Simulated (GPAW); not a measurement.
# Near-edge structure at the O K edge of HgO (P3_121)

What does one-electron theory with a core hole give for the O K edge of HgO (P3_121)?

Calculated with GPAW 26.7.0; X-ray absorption from dipole matrix elements to empty bands, plane-wave PAW LDA, without spin-orbit coupling.

**1. Set-up**

It takes space group P3_121 (No. 152, trigonal). The conventional cell has a = 3.615 Å, b = 3.615 Å, c = 8.835 Å, α = 90.00°, β = 90.00°, γ = 120.00°. Nearest to Hg lie 2 O at 2.06 Å. Nearest to O lie 2 Hg at 2.06 Å. Farther neighbours and most contacts between anions are not listed.

Structure file:

```
Hg O
1.0
     3.61499    0.00000    0.00000
    -1.80749    3.13067    0.00000
     0.00000    0.00000    8.83537
Hg O
3 3
Direct
  0.75973 0.00000 0.83333
  0.00000 0.75973 0.16667
  0.24027 0.24027 0.50000
  0.45939 0.00000 0.33333
  0.00000 0.45939 0.66667
  0.54061 0.54061 0.00000
```

**2. Ground state of the crystal**

The ground state comes first: it tells whether the system has a gap, which decides how the excited electron is treated.

Contents of scf.py:

```python
import numpy as np
from ase import Atoms
from ase.parallel import parprint, paropen
from gpaw import GPAW, PW, FermiDirac, Mixer, MixerDif, setup_paths
from gpaw.test import gen
setup_paths.insert(0, '.')
gen('O', name='nch1s', xcname='LDA', corehole=(1, 0, 0), write_xml=True)
from gpaw.mpi import world
world.barrier()

atoms = Atoms('Hg3O3',
    cell=[[3.61498626, 0, 0],
     [-1.80749313, 3.13066994, 0],
     [0, 0, 8.83536763]],
    scaled_positions=[[0.7597277, 0, 0.83333333],
     [0, 0.7597277, 0.16666667],
     [0.2402723, 0.2402723, 0.5],
     [0.45939356, 0, 0.33333333],
     [0, 0.45939356, 0.66666667],
     [0.54060644, 0.54060644, 0]],
    pbc=True)
atoms.calc = calc = GPAW(legacy_gpaw=True, mode=PW(500, force_complex_dtype=True), xc='LDA', setups={3: 'nch1s'},
    kpts={'size': (8, 8, 3), 'gamma': True}, occupations=FermiDirac(0.05),
    charge=0, mixer=Mixer(0.1, 5, 50), maxiter=150,
    convergence={'density': 0.0001, 'eigenstates': 1e-6}, txt='scf.txt')
energy = atoms.get_potential_energy() + calc.get_reference_energy()
ef = calc.get_fermi_level()
out = dict(energy=energy, fermi=ef, forces=atoms.get_forces().tolist())
parprint(f'all-electron energy {energy:.4f} eV, Fermi level {ef:.4f} eV')
ev = np.array([[calc.get_eigenvalues(k, s) for k in range(len(calc.get_ibz_k_points()))] for s in range(calc.get_number_of_spins())])
out['homo'], out['lumo'], out['counts'] = ev[ev < ef].max(), ev[ev > ef].min(), sorted(set((ev < ef).sum((0, 2)).tolist()))
out['filled'] = (ev[:, 0] < ef).sum(1).tolist()
import json
with paropen('out.json', 'w') as f:
    json.dump(out, f)
```

Run with:

```sh
$ OMP_NUM_THREADS=1 mpirun -n 4 gpaw python scf.py
```

Numbers of over 12 decimals in the logs are rounded to 6 here.

The log of the run:

```text
Input parameters:
  convergence: {density: 0.0001,
                eigenstates: 1e-06}
  kpts: {gamma: True,
         size: (8, 8, 3)}
  maxiter: 150
  mixer: {backend: pulay,
          beta: 0.1,
          method: separate,
          nmaxold: 5,
          weight: 50}
  mode: {ecut: 500.0,
         force_complex_dtype: True,
         name: pw}
  occupations: {fixmagmom: False,
                name: fermi-dirac,
                width: 0.05}
  setups: {3: nch1s}

Initialize ...

[... PAW data sets ...]

Reference energy: -1604678.607443  # eV

Spin-paired calculation

[... convergence settings ...]
Symmetries present (total): 1
  [... symmetry matrices ...]

192 k-points: 8 x 8 x 3 Monkhorst-Pack grid + [1/16,1/16,0.000000]
98 k-points in the irreducible part of the Brillouin zone
       k-points in crystal coordinates                weights
   0:     0.00000000    0.00000000    0.00000000          1/192
   1:     0.00000000    0.00000000    0.33333333          2/192
   2:     0.00000000    0.12500000   -0.33333333          2/192
   3:     0.00000000    0.12500000    0.00000000          2/192
   4:     0.00000000    0.12500000    0.33333333          2/192
   5:     0.00000000    0.25000000   -0.33333333          2/192
   6:     0.00000000    0.25000000    0.00000000          2/192
   7:     0.00000000    0.25000000    0.33333333          2/192
   8:     0.00000000    0.37500000   -0.33333333          2/192
   9:     0.00000000    0.37500000    0.00000000          2/192
          ...
  97:     0.50000000    0.50000000    0.33333333          2/192

Wave functions: Plane wave expansion
  Cutoff energy: 500.000 eV
  Number of coefficients (min, max): 2520, 2577
  Pulay-stress correction: 0.000000 eV/Ang^3 (de/decut=0.000000)
  Using FFTW library
  Wavefunction extrapolation:
    Improved wavefunction reuse through dual PAW basis

Occupation numbers: Fermi-Dirac:
  width: 0.0500  # eV

Eigensolver
   Davidson(niter=2)

Densities:
  Coarse grid: 20*20*48 grid
  Fine grid: 40*40*96 grid
  Total Charge: 0.000000

Density mixing:
  Method: separate
  Backend: pulay
  Linear mixing parameter: 0.1
  old densities: 5
  Width of damping distribution: 1.1
  Damping of long wavelength oscillations: 50

[... Hamiltonian set-up ...]
Number of atoms: 6
Number of atomic orbitals: 48
Number of bands in calculation: 48
Number of valence electrons: 72
Bands to converge: occupied

... initialized

Initializing position-dependent things.

Density initialized from atomic densities
Creating initial wave functions:
  48 bands from LCAO basis set

                 Hg
         O

            Hg

         Hg    O

              O

Atomic positions and initial magnetic moments

Positions:
   0 Hg     2.746405    0.000000    7.362806    ( 0.0000,  0.0000,  0.0000)
   1 Hg    -1.373203    2.378457    1.472561    ( 0.0000,  0.0000,  0.0000)
   2 Hg     0.434291    0.752213    4.417684    ( 0.0000,  0.0000,  0.0000)
   3 O      1.660701    0.000000    2.945123    ( 0.0000,  0.0000,  0.0000)
   4 O     -0.830351    1.438210    5.890245    ( 0.0000,  0.0000,  0.0000)
   5 O      0.977142    1.692460    0.000000    ( 0.0000,  0.0000,  0.0000)

Unit cell:
           periodic     x           y           z      points  spacing
  1. axis:    yes    3.614986    0.000000    0.000000    20     0.1565
  2. axis:    yes   -1.807493    3.130670    0.000000    20     0.1565
  3. axis:    yes    0.000000    0.000000    8.835368    48     0.1841

  Lengths:   3.614986   3.614986   8.835368
  Angles:   90.000000  90.000000 120.000000

Effective grid spacing dv^(1/3) = 0.1733

iter:   1   -28.338356
iter:   2   -25.693526   -1.29  -1.14
iter:   3   -23.853629   -1.25  -1.26
iter:   4   -23.816002   -2.19  -1.56
iter:   5   -23.742017   -2.50  -1.82
iter:   6   -23.741980   -2.92  -2.42
iter:   7   -23.734891c  -3.37  -2.53
iter:   8   -23.733878c  -4.30  -2.90
iter:   9   -23.733236c  -4.71  -3.12
iter:  10   -23.733185c  -5.84  -3.46
iter:  11   -23.733201c  -6.48c -3.59
iter:  12   -23.733189c  -6.70c -3.63
iter:  13   -23.733172c  -6.44c -3.76
iter:  14   -23.733168c  -7.37c -3.99
iter:  15   -23.733165c  -7.24c -4.14c

Converged after 15 iterations.

Dipole moment: (0.000001, -0.000000, -0.000000) |e|*Ang

Energy contributions relative to reference atoms: (reference = -1604678.607443)

Kinetic:        +76.292346
Potential:      -61.809432
External:        +0.000000
XC:             -31.338795
Entropy (-ST):   -0.000001
Local:           -6.877284
SIC:             +0.000000
--------------------------
Free energy:    -23.733165
Extrapolated:   -23.733165

Showing only first 2 kpts
 Kpt  Band  Eigenvalues  Occupancy
  0    34      3.79216    2.00000
  0    35      3.79217    2.00000
  0    36      5.17050    0.00002
  0    37      7.26086    0.00000

  1    34      3.61948    2.00000
  1    35      3.89160    2.00000
  1    36      5.45634    0.00000
  1    37      6.28556    0.00000

Fermi level: 4.59077

Gap: 1.227 eV
Transition (v -> c):
  (s=0, k=5, n=35, [0.00, 0.25, -0.33]) -> (s=0, k=0, n=36, [0.00, 0.00, 0.00])
Direct/indirect transitions are different
Direct gap: 1.378 eV
Transition at: (s=0, k=0, n=35, [0.00, 0.00, 0.00])

Forces in eV/Ang:
  0 Hg    0.00503    0.00000   -0.00001
  1 Hg   -0.00251    0.00435    0.00001
  2 Hg   -0.00251   -0.00435   -0.00000
  3 O    -0.44981   -0.00002   -0.00001
  4 O     0.22488   -0.38956    0.00003
  5 O     0.22492    0.38959   -0.00002
Scalar-relativistic atomic LDA calculation for O (Oxygen, Z=8)
Core hole in 1s state (1s occupation: 2.0)
300 radial gridpoints.
|------------------------------------------------|
|------------------------------------------------|
[... the atom generator's iteration count ...]

Energy contributions:
-------------------------
Kinetic:      +74.266897
XC:            -7.772280
Potential:   -141.018865
-------------------------
Total:        -74.524248

state      eigenvalue         ekin         rmax
-----------------------------------------------
1s^2.0 :   -18.772897    28.821965        0.130
2s^2.0 :    -0.872866     3.204810        0.874
2p^4.0 :    -0.337925     2.553337        0.813
-----------------------------------------------
(units: Bohr and Hartree)

Generating PAW setup
Kinetic energy of the core from tauc = 57.689706
Cutoffs:
rc(s)=1.300
rc(p)=1.130
rc(d)=1.170
rc(vbar)=1.300
rc(comp)=1.260
rc(nct)=1.300

Kinetic energy of the core states: 57.643930
Charge: 0.0
Core electrons: 2.0
Valence electrons: 6.0
Pseudo-core charge: 0.000776
Shape function alpha=6.299
Pseudo-electron charge 5.666261
state    eigenvalue         norm
--------------------------------
2s(2) :    -0.872866     1.079797
*s    :     0.127134
2p(4) :    -0.337925     0.876472
*p    :     0.662075
*d    :     0.000000
--------------------------------

Diagonalizing with gridspacing h=0.050

state   all-electron     PAW
-------------------------------
2s:      -0.872866    -0.873954
2p:      -0.337925    -0.341740
*d:                    0.050276
*f:                    0.077289
-------------------------------
all-electron energy -1604702.3406 eV, Fermi level 4.5908 eV
```

Wall time 55 s (4 MPI ranks of Intel Xeon Platinum 8488C (Sapphire Rapids), shared host); peak memory 0.27 GiB; 3.6 min of CPU time.

The mesh shows a gap of 1.23 eV, so the hole is first treated in a charged cell, without the excited electron.

**3. Spectrum without a core hole, O atom 4**

Without a hole the spectrum is the empty density of states of the right symmetry on the absorber, weighted by matrix elements. It needs only the small cell and serves as the baseline. The data set with a hole of occupation 0 only carries the core orbital.

The absorber has 2 Hg at 2.06 Å (bent, 107°, site symmetry 2).

Contents of xas.py:

```python
import numpy as np
from ase import Atoms
from ase.parallel import parprint, paropen
from gpaw import GPAW, PW, FermiDirac, Mixer, MixerDif, setup_paths
from gpaw.test import gen
setup_paths.insert(0, '.')
gen('O', name='nch1s', xcname='LDA', corehole=(1, 0, 0), write_xml=True)
from gpaw.mpi import world
world.barrier()

atoms = Atoms('Hg3O3',
    cell=[[3.61498626, 0, 0],
     [-1.80749313, 3.13066994, 0],
     [0, 0, 8.83536763]],
    scaled_positions=[[0.7597277, 0, 0.83333333],
     [0, 0.7597277, 0.16666667],
     [0.2402723, 0.2402723, 0.5],
     [0.45939356, 0, 0.33333333],
     [0, 0.45939356, 0.66666667],
     [0.54060644, 0.54060644, 0]],
    pbc=True)
atoms.calc = calc = GPAW(legacy_gpaw=True, mode=PW(500, force_complex_dtype=True), xc='LDA', setups={3: 'nch1s'},
    kpts={'size': (8, 8, 3), 'gamma': True}, occupations=FermiDirac(0.02),
    charge=0, mixer=Mixer(0.1, 5, 50), maxiter=150,
    convergence={'density': 0.0001, 'eigenstates': 1e-6}, txt='scf.txt')
energy = atoms.get_potential_energy() + calc.get_reference_energy()
ef = calc.get_fermi_level()
out = dict(energy=energy, fermi=ef, forces=atoms.get_forces().tolist())
parprint(f'all-electron energy {energy:.4f} eV, Fermi level {ef:.4f} eV')
ev = np.array([[calc.get_eigenvalues(k, s) for k in range(len(calc.get_ibz_k_points()))] for s in range(calc.get_number_of_spins())])
out['homo'], out['lumo'], out['counts'] = ev[ev < ef].max(), ev[ev > ef].min(), sorted(set((ev < ef).sum((0, 2)).tolist()))
out['filled'] = (ev[:, 0] < ef).sum(1).tolist()

from ase.units import Ha
from gpaw.xas import dipole_matrix_elements
nb = int(calc.get_number_of_electrons() / 2) + 63
top, nb = nb, nb + 8 + nb // 12
nscf = calc.fixed_density(kpts={'size': (5, 5, 2), 'gamma': True}, nbands=nb,
    convergence={'bands': top, 'eigenstates': 5e-3}, maxiter=60, txt='nscf.txt')
cell = atoms.cell.array
ops = [cell.T @ U.T @ np.linalg.inv(cell.T) for U in nscf.wfs.kd.symmetry.op_scc]
filled = [36]  # bands filled in the ground state, by spin
E = np.arange(-25, 34, 0.1)
fwhm = np.interp(E, [4, 25], [0.9, 3.5])
Y, X, zero, highest = 0, 0, 1e9, 1e9
for spin in range(nscf.get_number_of_spins()):
    wfs = nscf.wfs
    mine = wfs.bd.get_slice()  # this rank's bands
    A = dipole_matrix_elements(wfs.setups[3])
    eps = np.zeros((wfs.kd.nibzkpts, nb))
    d = np.zeros((3, A.shape[1], wfs.kd.nibzkpts, nb), complex)
    for kpt in wfs.kpt_u:
        if kpt.s == spin and 3 in kpt.P_ani:
            eps[kpt.k, mine] = kpt.eps_n * Ha
            d[:, :, kpt.k, mine] = (kpt.weight * wfs.nspins / 2) ** 0.5 * np.inner(A, kpt.P_ani[3])
    world.sum(eps)
    world.sum(d)
    T = np.einsum('amkn,bmkn->abkn', d, d.conj()).real
    T = sum(np.einsum('ai,ijkn,bj->abkn', R, T, R) for R in ops) / len(ops)
    empty = np.ones_like(eps, bool) & (np.arange(nb) >= filled[spin])
    zero, highest = min(zero, eps[empty].min()), min(highest, eps[:, top - 1].min())
    lines = [(eps, T, empty)] if spin == 0 else lines + [(eps, T, empty)]
for eps, T, empty in lines:
    f = np.einsum('aakn->akn', T).reshape(3, -1)
    x = eps.ravel() - zero
    w = np.interp(x, E, fwhm) / 2.35482
    g = np.exp(-0.5 * ((E[:, None] - x) / w) ** 2) / (w * (2 * np.pi) ** 0.5)
    Y = Y + (f * empty.ravel()) @ g.T
    X = X + (f * ~empty.ravel()) @ g.T
out.update(E=E.round(2).tolist(), xas=Y.tolist(), xes=X.tolist(), zero=zero, valid=highest - zero, nk=len(eps), nb=nb)
for i in range(0, len(E), 10):
    parprint(f'{E[i]:7.2f}', *(f'{v:10.3e}' for v in Y[:, i]))
import json
with paropen('out.json', 'w') as f:
    json.dump(out, f)
```

Run with:

```sh
$ OMP_NUM_THREADS=1 mpirun -n 4 gpaw python xas.py
```

The log of the run:

```text
Input parameters:
  convergence: {density: 0.0001,
                eigenstates: 1e-06}
  kpts: {gamma: True,
         size: (8, 8, 3)}
  maxiter: 150
  mixer: {backend: pulay,
          beta: 0.1,
          method: separate,
          nmaxold: 5,
          weight: 50}
  mode: {ecut: 500.0,
         force_complex_dtype: True,
         name: pw}
  occupations: {fixmagmom: False,
                name: fermi-dirac,
[...]
*p    :     0.662075
*d    :     0.000000
--------------------------------

Diagonalizing with gridspacing h=0.050

state   all-electron     PAW
-------------------------------
2s:      -0.872866    -0.873954
2p:      -0.337925    -0.341740
*d:                    0.050276
*f:                    0.077289
-------------------------------
all-electron energy -1604702.3406 eV, Fermi level 4.4355 eV
[...]
32.00  4.330e-05  4.693e-05  5.573e-05
  33.00  4.245e-05  4.550e-05  6.154e-05
[key lines of the parts left out:]
Converged after 15 iterations.
Dipole moment: (0.000001, -0.000000, -0.000000) |e|*Ang
Free energy:    -23.733165
Fermi level: 4.43550
```

It took 59 s on 4 MPI ranks; peak memory 0.35 GiB; 3.9 min of CPU time.

The O K spectrum, O atom 4, no core hole (energy from the lowest empty level; intensity scaled to a mean of 1 over the first 20 eV; polarised curves are means over the symmetry-equivalent atoms):

| E (eV) | isotropic | ε ⊥ c | ε ∥ c |
| --- | --- | --- | --- |
| -2.00 | 0.00 | 0.00 | 0.00 |
| -1.25 | 0.00 | 0.00 | 0.00 |
| -0.50 | 0.06 | 0.09 | 0.00 |
| 0.25 | 0.45 | 0.61 | 0.15 |
| 1.00 | 1.00 | 1.01 | 0.99 |
| 1.75 | 1.67 | 1.85 | 1.30 |
| 2.50 | 2.37 | 2.05 | 3.01 |
| 3.25 | 2.71 | 2.21 | 3.70 |
| 4.00 | 2.25 | 1.81 | 3.13 |
| 4.75 | 1.60 | 1.62 | 1.56 |
| 5.50 | 1.57 | 1.61 | 1.49 |
| 6.25 | 1.84 | 1.80 | 1.91 |
| 7.00 | 1.04 | 1.00 | 1.14 |
| 7.75 | 0.66 | 0.60 | 0.77 |
| 8.50 | 0.52 | 0.51 | 0.55 |
| 9.25 | 0.61 | 0.64 | 0.54 |
| 10.00 | 0.51 | 0.50 | 0.52 |
| 10.75 | 0.47 | 0.37 | 0.69 |
| 11.50 | 0.56 | 0.41 | 0.87 |
| 12.25 | 0.58 | 0.44 | 0.84 |
| 13.00 | 0.54 | 0.44 | 0.74 |
| 13.75 | 0.54 | 0.47 | 0.69 |
| 14.50 | 0.53 | 0.48 | 0.63 |
| 15.25 | 0.52 | 0.50 | 0.56 |
| 16.00 | 0.54 | 0.57 | 0.50 |
| 16.75 | 0.61 | 0.68 | 0.47 |
| 17.50 | 0.69 | 0.78 | 0.50 |
| 18.25 | 0.76 | 0.84 | 0.59 |
| 19.00 | 0.82 | 0.89 | 0.66 |
| 19.75 | 0.91 | 0.99 | 0.73 |
| 20.50 | 1.05 | 1.17 | 0.82 |
| 21.25 | 1.21 | 1.35 | 0.94 |
| 22.00 | 1.29 | 1.42 | 1.03 |
| 22.75 | 1.23 | 1.32 | 1.05 |
| 23.50 | 1.05 | 1.09 | 0.97 |
| 24.25 | 0.83 | 0.83 | 0.83 |
| 25.00 | 0.66 | 0.64 | 0.69 |
| 25.75 | 0.56 | 0.53 | 0.61 |
| 26.50 | 0.51 | 0.48 | 0.58 |
| 27.25 | 0.50 | 0.47 | 0.57 |
| 28.00 | 0.50 | 0.46 | 0.57 |
| 28.75 | 0.50 | 0.47 | 0.56 |
| 29.50 | 0.50 | 0.48 | 0.56 |
| 30.25 | 0.52 | 0.49 | 0.56 |
| 31.00 | 0.53 | 0.50 | 0.58 |
| 31.75 | 0.54 | 0.50 | 0.60 |

Main maxima below 24 eV (height): 3.0 eV (2.88), 6.0 eV (1.94), 9.3 eV (0.61), 11.9 eV (0.58) and 22.1 eV (1.29). A K edge sees empty p states on the absorber.

The same matrix elements for filled bands give the O K emission of O atom 4 (ground-state approximation; energy from the lowest empty level, largest value 1):

| E (eV) | emission |
| --- | --- |
| -24.00 | 0.00 |
| -23.25 | 0.00 |
| -22.50 | 0.00 |
| -21.75 | 0.00 |
| -21.00 | 0.00 |
| -20.25 | 0.00 |
| -19.50 | 0.00 |
| -18.75 | 0.00 |
| -18.00 | 0.01 |
| -17.25 | 0.00 |
| -16.50 | 0.00 |
| -15.75 | 0.00 |
| -15.00 | 0.00 |
| -14.25 | 0.00 |
| -13.50 | 0.00 |
| -12.75 | 0.00 |
| -12.00 | 0.00 |
| -11.25 | 0.00 |
| -10.50 | 0.00 |
| -9.75 | 0.00 |
| -9.00 | 0.05 |
| -8.25 | 0.24 |
| -7.50 | 0.28 |
| -6.75 | 0.19 |
| -6.00 | 0.05 |
| -5.25 | 0.09 |
| -4.50 | 0.41 |
| -3.75 | 0.56 |
| -3.00 | 0.84 |
| -2.25 | 0.93 |
| -1.50 | 0.80 |
| -0.75 | 0.10 |
| 0.00 | 0.00 |
| 0.75 | 0.00 |
| 1.50 | 0.00 |
| 2.25 | 0.00 |
| 3.00 | 0.00 |

Emission maxima: -7.6 eV (0.28) and -2.0 eV (1.00).

**4. Reference energy of the supercell**

The photon energy needs a difference of total energies, so the cell and mesh of the coming hole run are first run without a hole.

Changes to scf.py since step 2:

```diff
@@ -10,15 +10,27 @@
 
-atoms = Atoms('Hg3O3',
-    cell=[[3.61498626, 0, 0],
-     [-1.80749313, 3.13066994, 0],
-     [0, 0, 8.83536763]],
-    scaled_positions=[[0.7597277, 0, 0.83333333],
-     [0, 0.7597277, 0.16666667],
-     [0.2402723, 0.2402723, 0.5],
-     [0.45939356, 0, 0.33333333],
-     [0, 0.45939356, 0.66666667],
-     [0.54060644, 0.54060644, 0]],
+atoms = Atoms('Hg9O9',
+    cell=[[5.42247939, 3.13066994, 0],
+     [5.42247939, -3.13066994, 0],
+     [0, 0, -8.83536763]],
+    scaled_positions=[[0.25324257, 0.25324257, 0.16666667],
+     [0.5865759, 0.5865759, 0.16666667],
+     [0.91990923, 0.91990923, 0.16666667],
+     [0.25324257, 0.49351487, 0.83333333],
+     [0.5865759, 0.8268482, 0.83333333],
+     [0.91990923, 0.16018153, 0.83333333],
+     [0.16018153, 0.91990923, 0.5],
+     [0.49351487, 0.25324257, 0.5],
+     [0.8268482, 0.5865759, 0.5],
+     [0.15313119, 0.15313119, 0.66666667],
+     [0.48646452, 0.48646452, 0.66666667],
+     [0.81979785, 0.81979785, 0.66666667],
+     [0.15313119, 0.69373763, 0.33333333],
+     [0.48646452, 0.02707096, 0.33333333],
+     [0.81979785, 0.36040429, 0.33333333],
+     [0.36040429, 0.81979785, 0],
+     [0.69373763, 0.15313119, 0],
+     [0.02707096, 0.48646452, 0]],
     pbc=True)
-atoms.calc = calc = GPAW(legacy_gpaw=True, mode=PW(500, force_complex_dtype=True), xc='LDA', setups={3: 'nch1s'},
-    kpts={'size': (8, 8, 3), 'gamma': True}, occupations=FermiDirac(0.05),
+atoms.calc = calc = GPAW(legacy_gpaw=True, mode=PW(500, force_complex_dtype=True), xc='LDA', setups={9: 'nch1s'},
+    kpts={'size': (2, 2, 2), 'gamma': True}, occupations=FermiDirac(0.02),
     charge=0, mixer=Mixer(0.1, 5, 50), maxiter=150,
```

Run with:

```sh
$ OMP_NUM_THREADS=1 mpirun -n 4 gpaw python scf.py
```

The log of the run:

```text
Input parameters:
  convergence: {density: 0.0001,
                eigenstates: 1e-06}
  kpts: {gamma: True,
         size: (2, 2, 2)}
  maxiter: 150
  mixer: {backend: pulay,
          beta: 0.1,
          method: separate,
          nmaxold: 5,
          weight: 50}
  mode: {ecut: 500.0,
         force_complex_dtype: True,
         name: pw}
  occupations: {fixmagmom: False,
                name: fermi-dirac,
[...]
2s(2) :    -0.872866     1.079797
*s    :     0.127134
2p(4) :    -0.337925     0.876472
*p    :     0.662075
*d    :     0.000000
--------------------------------

Diagonalizing with gridspacing h=0.050

state   all-electron     PAW
-------------------------------
2s:      -0.872866    -0.873954
2p:      -0.337925    -0.341740
*d:                    0.050276
*f:                    0.077289
-------------------------------
all-electron energy -4814107.0191 eV, Fermi level 4.3852 eV
[key lines of the parts left out:]
Converged after 15 iterations.
Dipole moment: (13.981398, -0.000000, 0.000001) |e|*Ang
Free energy:    -71.196761
Fermi level: 4.38517
```

Wall time 63 s (4 MPI ranks); peak memory 0.41 GiB.

Reference energy: -4814107.019 eV with the cores included.

(Part 1 of 3 ends here.)

[Banner, clock and machine lines of the logs are left out without a mark of their own.]

[Logs are printed without paths, hosts, clocks, repeated set-up lines and the standing remarks that a program may print on its own settings, such as how far it seeks lower states.]

[Hosts, paths, dates, database ids (printed as entryN), source tags and the programs' standing remarks are cut or masked in the printed files.]

[Lists of maxima count a maximum above −3 eV only where it reaches 4 % of the highest in the window and stands out from its surroundings by 2 % of it (1.5 % where it reaches 55 %); shoulders and weaker maxima are passed over, and of the rest the first, up to two pre-edge ones and the few strongest are named.]
